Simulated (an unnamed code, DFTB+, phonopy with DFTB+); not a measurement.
# MgAl2C2 (P-3m1): a ladder of cost for phonons

What does a cheap method lose on the vibrations of MgAl2C2 (P-3m1)?

Program: the unnamed code. Level of theory: DFT PBEsol, scalar-relativistic, plane waves, PAW (first level). Results are calculated unless marked as measured.

Report form: the programs' logs are mostly left out.

## (1) Starting point

Symmetry: P-3m1, No. 164, trigonal system. The conventional cell has a = 3.377 Å, b = 3.377 Å, c = 5.817 Å, α = 90.00°, β = 90.00°, γ = 120.00°. Nearest to Mg lie 6 C at 2.49 Å. Al has 4 C at 2.06 to 2.08 Å nearest. Nearest to C lie 4 Al at 2.06 to 2.08 Å and 3 Mg at 2.49 Å. Farther neighbours are not listed.

## (2) A probe with smearing

A cheap run with smearing and empty bands tells whether the crystal has a gap, which sets the smearing width and the k meshes later on.

File input.yaml:

```yaml
crystal:
  lattice:
    - [3.377, 0.0, 0.0]
    - [-1.6885, 2.92456779, 0.0]
    - [0.0, 0.0, 5.817]
  atoms:
    - { symbol: Mg, position: [0.0, 0.0, 0.0] }
    - { symbol: Al, position: [0.33333333, 0.66666667, 0.3773] }
    - { symbol: Al, position: [0.66666667, 0.33333333, 0.6227] }
    - { symbol: C, position: [0.33333333, 0.66666667, 0.7346] }
    - { symbol: C, position: [0.66666667, 0.33333333, 0.2654] }
kpoints:
  mp_grid: { grid: [6, 6, 4] }
hamiltonian:
  xc: pbesol
scf:
  occupations: { method: gaussian, width: 0.1 }
output:
  forces: true
  stress: true
  eigenvalues: true
```

Command:

```console
$ dft run input.yaml --threads 2 --pin off --max-ram 5120MiB --backend cpu --events-out ev --progress --plain --runs-dir out
```

Wall time 4.4 s (2 threads of Intel Xeon Platinum 8488C (Sapphire Rapids), shared host); peak memory 0.37 GiB.

Worked out from the results:

| Item | Value |
| --- | --- |
| pressure | 0.5793 GPa |
| gap on the k-mesh | 1.583 eV |
| volume per atom | 11.49 Å³ |

A gap of 1.6 eV opens on this mesh, so the crystal is taken as an insulator; the start stands at 0.58 GPa.

## (3) Rough relaxation

The start is far from rest, so a first relaxation with loose thresholds takes it most of the way.

input.yaml: that of step 2 with these lines changed.

```diff
@@ -21 +21,6 @@
   eigenvalues: true
+relax:
+  adjacent_minimum: "off"
+  f_tol: 0.05
+  max_steps: 80
+  cell: { stress_tol: 0.5 }
```

The job ended after 5.9 s (2 threads; peak memory 0.39 GiB; 11 s of CPU time).

Relaxation path:

```csv
step,energy less that of the first step (eV),largest force component (eV/Å),pressure (GPa),volume (Å³)
1,0.0000,3.0441,0.58,57.45
2,-0.3481,1.0888,0.71,56.33
3,-0.4458,0.5582,0.75,56.69
4,-0.4851,0.1484,0.33,56.93
5,-0.4882,0.0233,-0.03,56.95
6*,-0.4876,0.0233,-0.04,56.95
```

Relaxation steps marked * repeat the geometry before them on a plane-wave basis chosen anew for their cell, so energy and pressure can jump there.

The run keeps the 12 symmetry operations that it works with, so distortions that break them were not tested.

```
conventional cell, symmetrised  before  after  change
                         a (Å)   3.377  3.376  -0.0 %
                         b (Å)   3.377  3.376  -0.0 %
                         c (Å)   5.817  5.769  -0.8 %
              volume (Å³/atom)   11.49  11.39  -0.9 %
```

The atoms that moved most (Å, as changes of fractional coordinates times the final cell):

```
atom     dx     dy      dz  length
 Al2  0.000  0.000  -0.157   0.157
 Al3  0.000  0.000   0.157   0.157
  C5  0.000  0.000   0.022   0.022
  C4  0.000  0.000  -0.022   0.022
```

The relaxed structure:

```cif
data_structure
_symmetry_space_group_name_H-M 'P 1'
_symmetry_Int_Tables_number 1
_cell_length_a 3.3763
_cell_length_b 3.3763
_cell_length_c 5.7691
_cell_angle_alpha 90.000
_cell_angle_beta 90.000
_cell_angle_gamma 120.000
_cell_volume 56.95
loop_
_atom_site_label
_atom_site_type_symbol
_atom_site_fract_x
_atom_site_fract_y
_atom_site_fract_z
_atom_site_occupancy
Mg1 Mg 0.00000 0.00000 0.00000 1
Al2 Al 0.33333 0.66667 0.35016 1
Al3 Al 0.66667 0.33333 0.64984 1
C4 C 0.33333 0.66667 0.73086 1
C5 C 0.66667 0.33333 0.26914 1
```

Worked out from the results:

* pressure: -0.03702 GPa
* gap on the k-mesh: 1.781 eV
* volume per atom: 11.39 Å³

## (4) Relaxation

Harmonic phonons need atoms free of forces, and the cell at zero pressure is wanted, so the reference level first brings cell and atoms to rest.

File input.yaml:

```yaml
crystal:
  lattice:
    - [3.376342753, 0.0, 0.0]
    - [-1.6881713765, 2.923998596, 0.0]
    - [0.0, 0.0, 5.7690545944]
  atoms:
    - { symbol: Mg, position: [0.0, 0.0, 0.0] }
    - { symbol: Al, position: [0.3333333333, 0.6666666667, 0.3501623255] }
    - { symbol: Al, position: [0.6666666667, 0.3333333333, 0.6498376745] }
    - { symbol: C, position: [0.3333333333, 0.6666666667, 0.7308552675] }
    - { symbol: C, position: [0.6666666667, 0.3333333333, 0.2691447325] }
kpoints:
  mp_grid: { grid: [9, 9, 4] }
hamiltonian:
  xc: pbesol
scf:
  occupations: { method: gaussian, width: 0.02 }
output:
  forces: true
  stress: true
  eigenvalues: true
  write_density: true
  write_potential: true
  elf: true
  volumetric_format: npy
relax:
  adjacent_minimum: "off"
  f_tol: 0.005
  max_steps: 80
  cell: { stress_tol: 0.05 }
```

It took 5.5 s on 2 threads; peak memory 0.42 GiB.

Little changed from the start: no atom moved by 0.005 Å and no cell edge by 0.1 %.

Numbers from this step:

| Quantity | Value |
| --- | --- |
| pressure | -0.002981 GPa |
| gap on the k-mesh | 1.752 eV |

## (5) Tight relaxation

Linear response wants forces and stress near zero, so the relaxation is tightened. Mesh or smearing change with it, which can move the cell a little.

File input.yaml:

```yaml
crystal:
  lattice:
    - [3.3756473472, 0.0, 0.0]
    - [-1.6878236736, 2.9233963569, 0.0]
    - [0.0, 0.0, 5.7731724442]
  atoms:
    - { symbol: Mg, position: [0.0, 0.0, 0.0] }
    - { symbol: Al, position: [0.3333333333, 0.6666666667, 0.3499920629] }
    - { symbol: Al, position: [0.6666666667, 0.3333333333, 0.6500079371] }
    - { symbol: C, position: [0.3333333333, 0.6666666667, 0.730650843] }
    - { symbol: C, position: [0.6666666667, 0.3333333333, 0.269349157] }
kpoints:
  mp_grid: { grid: [9, 9, 4] }
hamiltonian:
  xc: pbesol
scf:
  occupations: { method: fixed }
output:
  forces: true
  stress: true
  eigenvalues: true
relax:
  adjacent_minimum: "off"
  f_tol: 0.001
  max_steps: 60
  cell: { stress_tol: 0.01 }
```

Wall time 5.3 s (2 threads); peak memory 0.38 GiB; 9.8 s of CPU time.

Little changed from the start: no atom moved by 0.005 Å and no cell edge by 0.1 %.

Worked out from the results:

| Item | Value |
| --- | --- |
| pressure | 0.002284 GPa |

The pressure is down to 0.002 GPa, small enough for phonons.

## (6) Reference phonons by linear response

Linear response needs no supercell and no finite shift, so it serves as the reference. The response to a field is asked too, for the Born charges and infrared strengths. Its interpolated bands hold the LO-TO term, so only solved modes are compared with the displaced cells.

File input.yaml:

```yaml
crystal:
  lattice:
    - [3.3754470101, 0.0, 0.0]
    - [-1.687723505, 2.9232228599, 0.0]
    - [0.0, 0.0, 5.7735502312]
  atoms:
    - { symbol: Mg, position: [0.0, 0.0, 0.0] }
    - { symbol: Al, position: [0.3333333333, 0.6666666667, 0.3499672169] }
    - { symbol: Al, position: [0.6666666667, 0.3333333333, 0.6500327831] }
    - { symbol: C, position: [0.3333333333, 0.6666666667, 0.7306930402] }
    - { symbol: C, position: [0.6666666667, 0.3333333333, 0.2693069598] }
kpoints:
  mp_grid: { grid: [9, 9, 4] }
hamiltonian:
  xc: pbesol
scf:
  occupations: { method: fixed }
output:
  eigenvalues: true
phonons:
  method: dfpt
  dielectric: true
  rigid_motions: translations
  qmesh: [3, 3, 2]
  temperatures: { t_max: 1000, t_step: 50 }
  qpath:
    path:
      - [[0.0, 0.0, 0.0], [0.5, 0.0, 0.0], [0.33333333, 0.33333333, 0.0], [0.0, 0.0, 0.0], [0.0, 0.0, 0.5], [0.5, 0.0, 0.5], [0.33333333, 0.33333333, 0.5], [0.0, 0.0, 0.5]]
      - [[0.5, 0.0, 0.5], [0.5, 0.0, 0.0]]
      - [[0.33333333, 0.33333333, 0.5], [0.33333333, 0.33333333, 0.0]]
    npoints: 12
```

Elapsed: 4.8 min, on 2 threads; peak memory 1.2 GiB.

Numbers from this step:

| Item | Value |
| --- | --- |
| sum-rule residual before enforcement | 2.09e-4 eV/Å² |
| miss of the charge sum rule | 0.002732 e |
| estimated error of the dielectric tensor | 0.03106 |
| estimated error of the Born charges | 0.01641 e |
| lowest frequency on the path | 0 cm⁻¹ |
| share of modes beyond 3i cm⁻¹ on the dense interpolated mesh | 0 |
| mean frequency | 422.8 cm⁻¹ |
| Debye temperature (second moment) | 861 K |
| logarithmic mean frequency | 375.8 cm⁻¹ |
| highest optical zone-centre mode (no LO-TO term) | 648.4 cm⁻¹ |
| lowest optical zone-centre mode | 219.6 cm⁻¹ |
| mean high-frequency dielectric constant | 8.109 |
| largest Born charge in size (third of the trace) | 3.313 e |
| mean static dielectric constant | 21.43 |

Frequencies (cm⁻¹) at each irreducible wavevector; negative means imaginary. Frequencies by wavevector:

| q (fractions) | star | mode 1 | mode 2 | mode 3 | mode 4 | mode 13 | mode 14 | mode 15 |
| --- | --- | --- | --- | --- | --- | --- | --- | --- |
| 0 0 0 | 1 | 0 | 0 | 0 | 219.6 | 644.4 | 648.4 | 648.4 |
| 0 0 -0.5 | 1 | 124.6 | 124.6 | 169.3 | 169.3 | 640.7 | 651.1 | 651.1 |
| 0 0.3333 0 | 6 | 173.4 | 190.9 | 219.8 | 219.9 | 652.1 | 687.1 | 759.6 |
| 0 0.3333 -0.5 | 6 | 137.1 | 161.3 | 213 | 259.6 | 648 | 704.1 | 734.3 |
| 0.3333 0.3333 0 | 2 | 177.5 | 184.1 | 184.1 | 323.8 | 663.7 | 678.3 | 717.9 |
| 0.3333 0.3333 -0.5 | 2 | 206.4 | 206.4 | 236.1 | 304.4 | 654.8 | 692.5 | 710.4 |

No LO-TO term; unit eigenvectors of the mass-weighted matrix. The modes at Γ (shares of kinetic energy by element, %):

```csv
mode,frequency (cm⁻¹),Mg %,Al %,C %
1,0.0,24,53,23
2,0.0,24,53,23
3,0.0,24,53,23
4,219.6,76,16,8
5,219.6,76,16,8
6,286.6,47,0,53
7,303.1,0,70,30
8,303.1,0,70,30
9,381.6,0,88,12
10,482.1,29,47,24
11,563.9,0,12,88
12,644.4,0,30,70
13,644.4,0,30,70
14,648.4,0,31,69
15,648.4,0,31,69
```

Displacements in mode 4 (219.6 cm⁻¹), the largest set to 1:
```
Mg1 -0.04  1.00  0.00
Al2  0.01 -0.31  0.00
Al3  0.01 -0.31  0.00
C4   0.01 -0.32  0.00
C5   0.01 -0.32  0.00
```

Displacements in mode 7 (303.1 cm⁻¹), the largest set to 1:
```
Mg1  0.00  0.00  0.00
Al2  0.51  1.00  0.00
Al3 -0.51 -1.00  0.00
C4  -0.50 -0.98  0.00
C5   0.50  0.98  0.00
```

Transverse modes. Lines of the infrared spectrum (strongest = 100):

```csv
position (cm⁻¹),label,"IR intensity ((D/Å)²/amu), degenerate modes summed, relative"
220,Eu,11
287,A2u,47
303,Eg,0.0
382,A1g,0.0
482,A2u,13
564,A1g,0.0
644,Eg,0.0
648,Eu,100
```

The lowest mode on the 3×3×2 mesh, acoustic ones at Γ apart, lies at 125 cm⁻¹.

## (7) Relaxing the atoms, DFTB+ GFN1-xTB

The cell is kept, and the atoms are brought to rest at this level, so that the force constants belong to its own geometry. Extended tight binding keeps a minimal basis and fitted matrix elements, to save cost against DFT; its parameters were fitted to molecules.

This step: GFN1-xTB tight binding, periodic (DFTB+ 25.1).

File relax.py:

```python
import os
import numpy as np
from ase.io import read, write
from ase.units import Rydberg
from ase.calculators.dftb import Dftb
from ase.constraints import FixSymmetry
from ase.optimize import BFGS

def calculator(label):
    return Dftb(label=label, directory=label, kpts={'size': (9, 9, 4), 'gamma': True}, Hamiltonian_='xTB', Hamiltonian_Method='GFN1-xTB', Hamiltonian_SCCTolerance=1e-8, Hamiltonian_MaxSCCIterations=200, Hamiltonian_Filling='Fermi { Temperature [K] = 300 }', Hamiltonian_Mixer='Broyden { MixingParameter = 0.1 }')

atoms = read('POSCAR')
atoms.set_constraint(FixSymmetry(atoms))
atoms.calc = calculator('relax')
opt = BFGS(atoms, trajectory='relax.traj')
if not opt.run(fmax=0.002, steps=60):
    raise RuntimeError('relaxation not converged')
print('cell', atoms.cell.cellpar().round(4), 'volume per atom', round(atoms.get_volume() / len(atoms), 4))
atoms.set_constraint()
if not os.environ.get('OMPI_COMM_WORLD_RANK', '0').strip('0'):
    write('POSCAR_relaxed', atoms, format='vasp', direct=True, parallel=False)
```

File POSCAR:

```
Mg Al C 
 1.0000000000000000
     3.3754470100954723   -0.0000000000000000   -0.0000000000000000
    -1.6877235050477362    2.9232228598709074    0.0000000000000000
    -0.0000000000000000    0.0000000000000000    5.7735502311704305
 Mg  Al  C  
   1   2   2
Direct
  0.0000000000000000 -0.0000000000000000 -0.0000000000000000
  0.3333333333333333  0.6666666666666666  0.3499672169288919
  0.6666666666666666  0.3333333333333333  0.6500327830711081
  0.3333333333333333  0.6666666666666666  0.7306930402248265
  0.6666666666666666  0.3333333333333333  0.2693069597751734
```

Command:

```console
$ OMP_NUM_THREADS=2 python relax.py
```

Step by step:

| step | energy less that of the first step (eV) | largest force (eV/Å) |
| --- | --- | --- |
| 1 | 0.0000 | 0.1383 |
| 2 | -0.0009 | 0.1310 |
| 3 | 0.0000 | 0.3180 |
| 4 | -0.0085 | 0.0822 |
| 5 | -0.0096 | 0.0567 |
| 6 | -0.0099 | 0.0402 |
| 7 | -0.0100 | 0.0343 |
| 8 | -0.0102 | 0.0004 |

The atoms that moved most (Å):

```csv
atom,dx,dy,dz,length
C4,0.000,0.000,-0.037,0.037
C5,0.000,0.000,0.037,0.037
Al3,0.000,0.000,-0.031,0.031
Al2,0.000,0.000,0.031,0.031
```

Final coordinates:

```
Mg Al C
1.0
     3.37545    0.00000    0.00000
    -1.68772    2.92322    0.00000
     0.00000    0.00000    5.77355
Mg Al C
1 2 2
Direct
  0.00000 0.00000 0.00000
  0.33333 0.66667 0.35530
  0.66667 0.33333 0.64470
  0.33333 0.66667 0.72426
  0.66667 0.33333 0.27574
```

The free energy falls by 2.0 meV an atom, and the optimiser's largest gradient ends at 4.4e-4 eV/Å.

## (8) Displaced cells, DFTB+ GFN1-xTB

Moving one atom of a 3×3×2 supercell by 0.01 Å and reading all forces gives a row of force constants; symmetry keeps the number of cells small.

File forces.py:

```python
import os
import numpy as np
from ase.io import read, write
from ase.units import Rydberg
from ase.calculators.dftb import Dftb
from glob import glob

def calculator(label):
    return Dftb(label=label, directory=label, kpts={'size': (3, 3, 2), 'gamma': True}, Hamiltonian_='xTB', Hamiltonian_Method='GFN1-xTB', Hamiltonian_SCCTolerance=1e-8, Hamiltonian_MaxSCCIterations=200, Hamiltonian_Filling='Fermi { Temperature [K] = 300 }', Hamiltonian_Mixer='Broyden { MixingParameter = 0.1 }')

forces = []
for name in sorted(glob('POSCAR-*')):
    atoms = read(name, format='vasp')
    atoms.calc = calculator(name.replace('POSCAR', 'disp'))
    forces.append(atoms.get_forces())
    print(name, 'energy', round(atoms.get_potential_energy(), 6), 'eV  largest force', round(float(abs(forces[-1]).max()), 5), 'eV/A', flush=True)
np.save('forces.npy', np.array(forces))
```

File POSCAR:

```
Mg Al C 
 1.0000000000000000
     3.3754470282162776    0.0000000000000000    0.0000000000000000
    -1.6877235141081388    2.9232228755639862    0.0000000000000000
     0.0000000000000000    0.0000000000000000    5.7735501999999999
 Mg  Al  C  
   1   2   2
Direct
  0.0000000000000000  0.0000000000000000  0.0000000000000000
  0.3333333333333333  0.6666666666666666  0.3553030000000000
  0.6666666666666666  0.3333333333333333  0.6446970000000000
  0.3333333333333333  0.6666666666666666  0.7242637000000000
  0.6666666666666666  0.3333333333333333  0.2757363000000000
```

File displace.py:

```python
import phonopy
from phonopy.interface.calculator import read_crystal_structure, write_supercells_with_displacements
cell, info = read_crystal_structure('POSCAR', interface_mode='vasp')
ph = phonopy.Phonopy(cell, supercell_matrix=[3, 3, 2], primitive_matrix='P')
ph.generate_displacements(distance=0.01)
write_supercells_with_displacements('vasp', ph.supercell, ph.supercells_with_displacements)
ph.save('phonopy_disp.yaml')
print(len(ph.supercells_with_displacements), 'displaced supercells of', len(ph.supercell), 'atoms')
```

Command:

```console
$ python displace.py
$ OMP_NUM_THREADS=2 python forces.py
```

The largest force components lie between 0.032 and 0.13 eV/Å.

(Part 1 of 2 ends here.)

[Host names and launcher messages were left out of these logs when they were recorded.]

[Logs are printed without paths, hosts, clocks, repeated set-up lines and the standing remarks that a program may print on its own settings, such as how far it seeks lower states.]

[Hosts, paths, dates, database ids (printed as entryN), source tags and the programs' standing remarks are cut or masked in the printed files.]
